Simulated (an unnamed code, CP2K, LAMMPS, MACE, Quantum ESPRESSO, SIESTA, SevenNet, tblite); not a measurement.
# Running Li+ BF4- in gamma-butyrolactone and acetonitrile and diethyl carbonate at 360 K (102 atoms) with CP2K

How do the settings of CP2K change the result for Li+ BF4- in gamma-butyrolactone and acetonitrile and diethyl carbonate at 360 K (102 atoms)? A plane-wave run serves as the yardstick.

Calculated with CP2K 2026.2; the method is named at each step.

### 1. The starting structure

The cell holds 102 atoms: 30 C, 12 O, 50 H, 4 N, 1 B, 4 F and 1 Li. Its edges and angles: a = 10.567 Å, b = 10.567 Å, c = 10.567 Å, α = 90.0°, β = 90.0°, γ = 90.0°. 3 gamma-butyrolactone, 4 acetonitrile, 2 diethyl carbonate, 1 Li+, 1 BF4- placed at random, at 1.06 g/cm³; overlaps pushed apart, then 10 ps at 550 K with stiff harmonic cages for PF6 and BF4 with UFF radii; Joung-Cheatham ions (J. Phys. Chem. B 112, 9020 (2008)); MMFF94 bonds, angles, torsions, charges and radii (Halgren, J. Comput. Chem. 17, 490 (1996)) in harmonic and 12-6 forms; charges of ions scaled by 0.8. Snapshot after 30 ps at 360 K and fixed volume.

The yardstick, on the same geometry:

* method: Kohn-Sham DFT, PBE, SSSP efficiency 1.3.0 pseudopotentials, plane waves (Quantum ESPRESSO 7.5); sssp-pbe-1.3.0-efficiency, cutoffs 60/480 Ry, Γ point
* r.m.s. force component: 1.014 eV/Å
* longest force: 3.788 eV/Å
* pressure: 2.816 GPa
* gap (highest filled to lowest empty level): 4.335 eV
* time: 2.6 min on 2 MPI ranks of Arm Neoverse V2, shared host
* CPU time: 5.2 min

### 2. PBE, DZVP-MOLOPT-SR, 600/50 Ry, OT DIIS

Method: Kohn-Sham DFT, PBE, GTH-PBE pseudopotentials, Gaussian and plane waves, DZVP-MOLOPT-SR-GTH, orbital transformation.

Input file input.inp:

```
&GLOBAL
  PROJECT cell
  RUN_TYPE ENERGY_FORCE
  PRINT_LEVEL LOW
&END GLOBAL
&FORCE_EVAL
  METHOD QS
  STRESS_TENSOR ANALYTICAL
  &DFT
    BASIS_SET_FILE_NAME BASIS_MOLOPT
    POTENTIAL_FILE_NAME GTH_POTENTIALS
    &MGRID
      CUTOFF 600
      REL_CUTOFF 50
      NGRIDS 5
    &END MGRID
    &QS
      EPS_DEFAULT 1.0E-12
    &END QS
    &SCF
      SCF_GUESS ATOMIC
      EPS_SCF 1.0E-06
      MAX_SCF 30
      &OT
        MINIMIZER DIIS
        PRECONDITIONER FULL_ALL
        ENERGY_GAP 0.001
      &END OT
      &OUTER_SCF
        EPS_SCF 1.0E-06
        MAX_SCF 8
      &END OUTER_SCF
      &PRINT
        &RESTART OFF
        &END RESTART
      &END PRINT
    &END SCF
    &XC
      &XC_FUNCTIONAL PBE
      &END XC_FUNCTIONAL
    &END XC
    &PRINT
      &MULLIKEN ON
      &END MULLIKEN
      &LOWDIN ON
      &END LOWDIN
      &HIRSHFELD ON
      &END HIRSHFELD
      &MO_CUBES
        NHOMO 1
        NLUMO 4
        WRITE_CUBE F
      &END MO_CUBES
    &END PRINT
  &END DFT
  &SUBSYS
    &CELL
      A 10.56699 0.00000 0.00000
      B 0.00000 10.56699 0.00000
      C 0.00000 0.00000 10.56699
    &END CELL
    &TOPOLOGY
      COORD_FILE_NAME structure.xyz
      COORD_FILE_FORMAT XYZ
    &END TOPOLOGY
    &KIND C
      BASIS_SET DZVP-MOLOPT-SR-GTH-q4
      POTENTIAL GTH-PBE-q4
    &END KIND
    &KIND O
      BASIS_SET DZVP-MOLOPT-SR-GTH-q6
      POTENTIAL GTH-PBE-q6
    &END KIND
    &KIND H
      BASIS_SET DZVP-MOLOPT-SR-GTH-q1
      POTENTIAL GTH-PBE-q1
    &END KIND
    &KIND N
      BASIS_SET DZVP-MOLOPT-SR-GTH-q5
      POTENTIAL GTH-PBE-q5
    &END KIND
    &KIND B
      BASIS_SET DZVP-MOLOPT-SR-GTH-q3
      POTENTIAL GTH-PBE-q3
    &END KIND
    &KIND F
      BASIS_SET DZVP-MOLOPT-SR-GTH-q7
      POTENTIAL GTH-PBE-q7
    &END KIND
    &KIND Li
      BASIS_SET DZVP-MOLOPT-SR-GTH-q3
      POTENTIAL GTH-PBE-q3
    &END KIND
  &END SUBSYS
  &PRINT
    &FORCES ON
    &END FORCES
    &STRESS_TENSOR ON
    &END STRESS_TENSOR
  &END PRINT
&END FORCE_EVAL
```

Input file structure.xyz:

```xyz
102

C 0.94374 4.38076 0.12881
C 1.54289 2.95464 0.56206
O 2.89092 3.03864 0.97692
C 3.03347 3.35967 2.27391
O 2.12312 3.56499 3.08736
O 4.34906 3.57946 2.46073
C 4.80006 3.92733 3.74927
C 4.62950 5.45035 3.90197
H 0.07513 4.45747 10.03970
H 0.78787 4.86536 1.05416
H 1.78646 4.78642 10.15181
H 0.95515 2.58426 1.40361
H 1.34655 2.20945 10.41102
H 4.35899 3.36527 4.58142
H 5.88708 3.75350 3.72423
H 5.14243 6.01262 3.13892
H 3.60725 5.74717 3.89341
H 5.07754 5.77412 4.87223
C 7.96075 1.90438 1.48075
C 7.89365 3.01719 0.57104
O 8.11767 4.18463 1.33841
C 7.55371 5.32418 0.77805
O 6.98394 5.47201 10.27302
O 7.71517 6.32223 1.69812
C 7.19454 7.54050 1.20400
C 8.25282 8.35035 0.55593
H 7.03973 2.02939 2.13855
H 7.97406 0.95536 0.94268
H 8.88916 1.91305 2.01248
H 8.79892 3.02396 10.52948
H 6.97252 3.06316 10.56414
H 6.25027 7.52253 0.64194
H 6.87192 8.15856 2.07567
H 8.92932 7.79527 10.46407
H 7.87780 9.21716 10.55167
H 8.86930 8.74006 1.43045
O 1.59171 10.51426 7.46452
C 0.81831 0.69626 6.89306
C 0.41898 1.93703 7.44835
C 10.50792 2.79423 6.34918
C 10.19789 1.78202 5.29850
O 0.51377 0.71031 5.54249
H 10.25960 1.73890 8.20432
H 1.22419 2.49941 7.93687
H 9.72765 3.40807 6.58577
H 0.75078 3.45974 6.07158
H 9.12417 1.47304 5.20350
H 10.39855 2.19202 4.32126
O 4.04536 5.63369 8.24331
C 3.07838 6.19236 7.70841
C 3.03801 7.57907 7.07555
C 1.79206 7.50827 6.21910
C 0.98231 6.48951 6.92941
O 1.95574 5.52833 7.32557
H 2.84823 8.35109 7.89555
H 3.89901 7.78069 6.46256
[... 42 atom lines left out ...]
F 5.52474 1.87469 7.29175
F 7.04491 3.43829 6.33502
F 6.84762 3.35407 8.49269
Li 5.81903 4.99502 8.65289
```

The run is started by

```sh
$ OMP_NUM_THREADS=1 mpirun -np 4 cp2k.psmp -i input.inp > output.txt
```

Numbers of over 12 decimals in the logs are rounded to 6 here.

Output:

```text
CP2K| version string:                                       CP2K version 2026.2
 CP2K| Input file name                                                 input.inp
 GLOBAL| Basis set file name                                        BASIS_MOLOPT
 GLOBAL| Potential file name                                      GTH_POTENTIALS
 GLOBAL| Run type                                                   ENERGY_FORCE
 GLOBAL| Total number of message passing processes                             4
 GLOBAL| Number of threads for this process                                    1
 TOTAL NUMBERS AND MAXIMUM NUMBERS
  Total number of            - Atomic kinds:                                   7
                             - Atoms:                                        102
                             - Shell sets:                                   102
                             - Shells:                                       409
                             - Primitive Cartesian functions:                509
                             - Cartesian basis functions:                    970
                             - Spherical basis functions:                    919
  Maximum angular momentum of- Orbital basis functions:                        2
                             - Local part of the GTH pseudopotential:          6
                             - Non-local part of the GTH pseudopotential:      0
 SCF PARAMETERS         Density guess:                                    ATOMIC
                        max_scf:                                              30
                        eps_scf:                                        1.00E-06
                        Outer loop SCF in use
                        eps_scf                                         1.00E-06
                        max_scf                                                8
 Extrapolation method: initial_guess
 Number of electrons:                                                        296
[... lines left out ...]
  Step     Update method    Convergence         Total energy    Change
[... lines left out ...]
  Total energy:                                              -539.869654
[... lines left out ...]
  Precond_solver : DEFAULT
  stepsize       :    0.15000000                  energy_gap     :    0.00100000
  eps_taylor     :   0.10000E-15                  max_taylor     :             4
  ----------------------------------- OT ---------------------------------------
  Step     Update method    Convergence         Total energy    Change
[...]
5 OT DIIS     0.15E+00    –       0.00000175      -539.8700278622 -5.93E-08
     6 OT DIIS     0.15E+00    –       0.00000056      -539.8700278747 -1.25E-08
  *** SCF run converged in     6 steps ***
  Electronic density on regular grids:       -296.0000000001       -0.0000000001
  Core density on regular grids:              295.9999999998       -0.0000000002
  Total charge density on r-space grids:       -0.0000000003
  Total charge density g-space grids:          -0.0000000003
  Overlap energy of the core charge distribution:               5.55188e-05
  Self energy of the core charge distribution:              -1337.947199
  Core Hamiltonian energy:                                    398.314574
  Hartree energy:                                             544.137623
  Exchange-correlation energy:                               -144.375082
  Total energy:                                              -539.870028
  outer SCF iter =    2 RMS gradient =   0.56E-06 energy =       -539.8700278747
  outer SCF loop converged in   2 iterations or   36 steps
 !-----------------------------------------------------------------------------!
                     Mulliken Population Analysis
 #  Atom  Element  Kind  Atomic population                           Net charge
       1     C        1          4.231035                             -0.231035
       2     C        1          4.015016                             -0.015016
       3     O        2          6.113178                             -0.113178
[...]
# Total charge                            296.000000                  0.000000
 !-----------------------------------------------------------------------------!
 !-----------------------------------------------------------------------------!
                           Hirshfeld Charges
  #Atom  Element  Kind  Ref Charge     Population                    Net charge
      1       C      1       4.000          5.243                        -1.243
      2       C      1       4.000          4.568                        -0.568
      3       O      2       6.000          6.411                        -0.411
[...]
101       F      6       7.000          7.355                        -0.355
    102       Li     7       3.000          3.328                        -0.328
  Total Charge                                                            0.000
 !-----------------------------------------------------------------------------!
 LOWDIN POPULATION ANALYSIS
 #  Atom  Element  Kind  Atomic population                           Net charge
[...]
101     F        6          6.691715                              0.308285
     102     Li       7          2.572409                              0.427591
 # Total charge                            296.000000                  0.000000
  Eigenvalues of the occupied subspace spin            1
      -1.67315467     -0.93805398     -0.90513318     -0.90430788
      -0.89286163     -0.89122722     -0.88911671     -0.88238146
      -0.87011324     -0.85934915     -0.82975872     -0.82931353
[...]
-0.10018274     -0.09170725     -0.09076586     -0.08179321
 Fermi Energy [eV] :   -2.225706
  Using OT eigensolver for additional unoccupied orbitals spin            1
  Lowest Eigenvalues of the unoccupied subspace spin            1
 OT| Eigensolver reached convergence in 209 iterations
       0.07866874      0.09926644      0.09998720      0.12015463
 HOMO - LUMO gap [eV] :    4.366392
 ENERGY| Total FORCE_EVAL ( QS ) energy [hartree]           -539.870028
 FORCES| Atomic forces [hartree/bohr]
 FORCES|   Atom     x               y               z               |f|
 FORCES|      1  3.49689582E-02 -3.80025647E-02 -4.83568138E-03   5.18691312E-02
 FORCES|      2 -5.93664392E-02  2.52355781E-02  1.17565188E-02   6.55699949E-02
 FORCES|      3  6.64018138E-03 -3.58439268E-03 -1.07022342E-02   1.30949492E-02
[...]
FORCES|    101 -1.08147834E-02  9.87438240E-03  2.25488734E-02   2.68870724E-02
 FORCES|    102  9.61711686E-03  6.56431361E-03 -9.62678041E-04   1.16835739E-02
 FORCES| Sum     1.64416591E-02 -1.29435820E-03  7.53873389E-03
 FORCES| Total atomic force                                       1.81338365E-02
 STRESS| Analytical stress tensor [bar]
 STRESS|                        x                   y                   z
 STRESS|      x        2.79062471989E+04   8.68168893582E+03  -4.88013951815E+03
 STRESS|      y        8.68168893582E+03   3.80105065966E+04  -4.74181988365E+02
 STRESS|      z       -4.88013951815E+03  -4.74181988365E+02   3.70469484259E+04
 STRESS| 1/3 Trace                                             3.43212340738E+04
```

Banners, paths, timers and routine set-up lines are dropped from the logs unmarked, and long logs keep their key lines alone; longer cuts are marked.

Numbers from this run, and their distance from the reference:

```
r.m.s. force component                           : 1.068 eV/Å
r.m.s. difference of force components            : 134.3 meV/Å
longest difference of force vectors              : 592.9 meV/Å
force difference over r.m.s. force               : 13.24 %
slope of forces against the reference's          : 1.045
correlation of force components                  : 0.993
gap (highest filled to lowest empty level) : 4.366 eV
gap difference                                   : 0.0312 eV
pressure                                         : 3.432 GPa
pressure difference                              : 0.6161 GPa
```

Length of the force difference by element (eV/Å):

```csv
element,atoms,mean,most
B,1,0.15,0.15
C,30,0.23,0.59
F,4,0.37,0.48
H,50,0.048,0.11
Li,1,0.042,0.042
N,4,0.55,0.58
O,12,0.31,0.40
```

Local excerpt of 9 atoms (numbers count through the whole input) about C65, which bears the longest force; x, y, z are measured from there.

| atom | x | y | z | distance (Å) | bonds | Mulliken charge (e) | Fx | Fy | Fz (eV/Å) |
| --- | --- | --- | --- | --- | --- | --- | --- | --- | --- |
| C65 | 0.00 | 0.00 | 0.00 | 0.00 | 4 | -0.07 | 0.57 | 4.03 | 0.13 |
| H71 | 0.96 | 0.38 | 0.30 | 1.07 | 1 | 0.07 | 0.97 | 0.06 | 0.44 |
| H72 | -0.71 | 0.80 | 0.32 | 1.12 | 1 | 0.11 | 0.24 | -0.05 | -0.85 |
| O66 | -0.35 | -1.09 | 0.81 | 1.40 | 2 | -0.07 | -0.36 | -1.72 | -0.62 |
| C64 | -0.02 | -0.38 | -1.48 | 1.52 | 4 | -0.14 | -0.73 | 1.51 | -0.25 |
| H69 | 0.87 | -0.94 | -1.69 | 2.12 | 1 | 0.07 | 0.48 | -0.32 | -0.41 |
| C62 | -1.18 | -1.79 | -0.01 | 2.15 | 3 | 0.27 | -0.90 | -1.21 | 0.26 |
| C63 | -1.25 | -1.24 | -1.41 | 2.25 | 4 | -0.18 | 0.00 | -0.12 | -0.15 |
| H70 | -0.18 | 0.42 | -2.28 | 2.33 | 1 | 0.11 | 0.63 | -0.55 | 1.38 |

Forces lie 13 % from the reference's.

The forces add up to 0.93 eV/Å instead of zero, usually a sign of too coarse a grid.

### 3. GFN1-xTB, OT DIIS

Method: GFN1-xTB tight binding (the program's own implementation), orbital transformation.

Input file input.inp:

```
&GLOBAL
  PROJECT cell
  RUN_TYPE ENERGY_FORCE
  PRINT_LEVEL LOW
&END GLOBAL
&FORCE_EVAL
  METHOD QS
  STRESS_TENSOR ANALYTICAL
  &DFT
    &QS
      METHOD XTB
      &XTB
        GFN_TYPE 1
        DO_EWALD T
        CHECK_ATOMIC_CHARGES F
      &END XTB
    &END QS
    &SCF
      SCF_GUESS ATOMIC
      EPS_SCF 1.0E-06
      MAX_SCF 30
      &OT
        MINIMIZER DIIS
        PRECONDITIONER FULL_SINGLE_INVERSE
      &END OT
      &OUTER_SCF
        EPS_SCF 1.0E-06
        MAX_SCF 8
      &END OUTER_SCF
      &PRINT
        &RESTART OFF
        &END RESTART
      &END PRINT
    &END SCF
    &PRINT
      &MULLIKEN ON
      &END MULLIKEN
      &MO_CUBES
        NHOMO 1
        NLUMO 4
        WRITE_CUBE F
      &END MO_CUBES
    &END PRINT
  &END DFT
  &SUBSYS
    &CELL
      A 10.56699 0.00000 0.00000
      B 0.00000 10.56699 0.00000
      C 0.00000 0.00000 10.56699
    &END CELL
    &COORD
      SCALED
      C 0.08931 0.41457 0.01219
      C 0.14601 0.27961 0.05319
      O 0.27358 0.28756 0.09245
      C 0.28707 0.31794 0.21519
      O 0.20092 0.33737 0.29217
      O 0.41157 0.33874 0.23287
      C 0.45425 0.37166 0.35481
      C 0.43811 0.51579 0.36926
      H 0.00711 0.42183 0.95010
      H 0.07456 0.46043 0.09976
      H 0.16906 0.45296 0.96071
      H 0.09039 0.24456 0.13283
      H 0.12743 0.20909 0.98524
      H 0.41251 0.31847 0.43356
      H 0.55712 0.35521 0.35244
      H 0.48665 0.56900 0.29705
      H 0.34137 0.54388 0.36845
      H 0.48051 0.54643 0.46108
      C 0.75336 0.18022 0.14013
      C 0.74701 0.28553 0.05404
[... 78 atom lines left out ...]
      F 0.52283 0.17741 0.69005
      F 0.66669 0.32538 0.59951
      F 0.64802 0.31741 0.80370
      Li 0.55068 0.47270 0.81886
    &END COORD
  &END SUBSYS
  &PRINT
    &FORCES ON
    &END FORCES
    &STRESS_TENSOR ON
    &END STRESS_TENSOR
  &END PRINT
&END FORCE_EVAL
```

The run is started by

```sh
$ OMP_NUM_THREADS=1 cp2k.psmp -i input.inp > output.txt
```

Output:

```text
CP2K| version string:                                       CP2K version 2026.2
 CP2K| Input file name                                                 input.inp
 GLOBAL| Basis set file name                                           BASIS_SET
 GLOBAL| Potential file name                                           POTENTIAL
 GLOBAL| Run type                                                   ENERGY_FORCE
 GLOBAL| Total number of message passing processes                             1
 GLOBAL| Number of threads for this process                                    1
                  #####   #####        #          ####### ######
                 #     # #     #      #              #    #     #
                 #     # #           #    ##   ##    #    #     #
[... lines left out ...]
 Number of electrons:                                                        294
[... lines left out ...]
  Step     Update method    Convergence         Total energy    Change
[... lines left out ...]
  *** SCF run converged in    20 steps ***
[... lines left out ...]
  Total energy:                                              -182.153288
[... lines left out ...]
  outer SCF loop converged in   1 iterations or   20 steps
[... lines left out ...]
       4     C          1                 3.245857                      0.754143
[...]
101     F          6                 7.388254                     -0.388254
     102     Li         7                 0.481754                      0.518246
 # Total charge                         294.000000                     -0.000000
  Eigenvalues of the occupied subspace spin            1
      -0.83558900     -0.83412524     -0.83249331     -0.83009523
      -0.82279451     -0.81992456     -0.81531854     -0.80701291
      -0.80252989     -0.79962247     -0.78523594     -0.78247813
[...]
-0.45513753     -0.45384159     -0.45297118     -0.45028784
      -0.44908799     -0.44728085     -0.44474282     -0.44360171
      -0.44222217     -0.44103028     -0.43922018
 Fermi Energy [eV] :  -11.951789
 ENERGY| Total FORCE_EVAL ( QS ) energy [hartree]           -182.153288
 FORCES| Atomic forces [hartree/bohr]
 FORCES|   Atom     x               y               z               |f|
 FORCES|      1  3.38207187E-02 -3.54626702E-02 -5.87191617E-03   4.93550543E-02
 FORCES|      2 -4.40887264E-02  2.49272606E-02  1.02787167E-02   5.16801329E-02
 FORCES|      3 -1.29547724E-02  2.04026494E-03  6.13817832E-03   1.44798496E-02
[...]
FORCES|    101 -1.19772604E-02 -2.59209881E-03  5.46424036E-03   1.34175879E-02
 FORCES|    102  6.18087604E-03  4.47922409E-03 -2.32442870E-03   7.97932615E-03
 FORCES| Sum     9.59475555E-15 -4.02195638E-15 -1.01958372E-14
 FORCES| Total atomic force                                       1.45667623E-14
 STRESS| Analytical stress tensor [bar]
 STRESS|                        x                   y                   z
 STRESS|      x       -5.45070966305E+03   9.82735914958E+03  -6.01197191150E+03
 STRESS|      y        9.82735914958E+03   1.65930997314E+03   5.28091518456E+02
 STRESS|      z       -6.01197191150E+03   5.28091518456E+02  -1.87119060320E+03
 STRESS| 1/3 Trace                                            -1.88753009770E+03
```

Numbers from this run, and their distance from the reference:

```yaml
r_m_s_force_component: 1.006 eV/Å
r_m_s_difference_of_force_components: 422.7 meV/Å
longest_difference_of_force_vectors: 1697 meV/Å
force_difference_over_r_m_s_force: 41.67 %
slope_of_forces_against_the_reference_s: 0.9054
correlation_of_force_components: 0.9125
pressure: -0.1888 GPa
pressure_difference: -3.005 GPa
```

Against the first run (13 %), the force difference from the reference is 42 % (20 SCF steps against 36); the model has changed, so this is no error of the program alone.

[end of part 1 of 4]

[Also dropped from logs without a mark: logging warnings of Python, and SIESTA's first energy breakdown and zero terms.]

[Logs are printed without paths, hosts, clocks, repeated set-up lines and the standing remarks that a program may print on its own settings, such as how far it seeks lower states.]

[Hosts, paths, dates, database ids (printed as entryN), source tags and the programs' standing remarks are cut or masked in the printed files.]

[The MMFF94 radii named for the starting cell were scaled by 0.96; in molecules described by MMFF94, hydrogen bound to N, O or S took a small fixed 12-6 site in their place.]
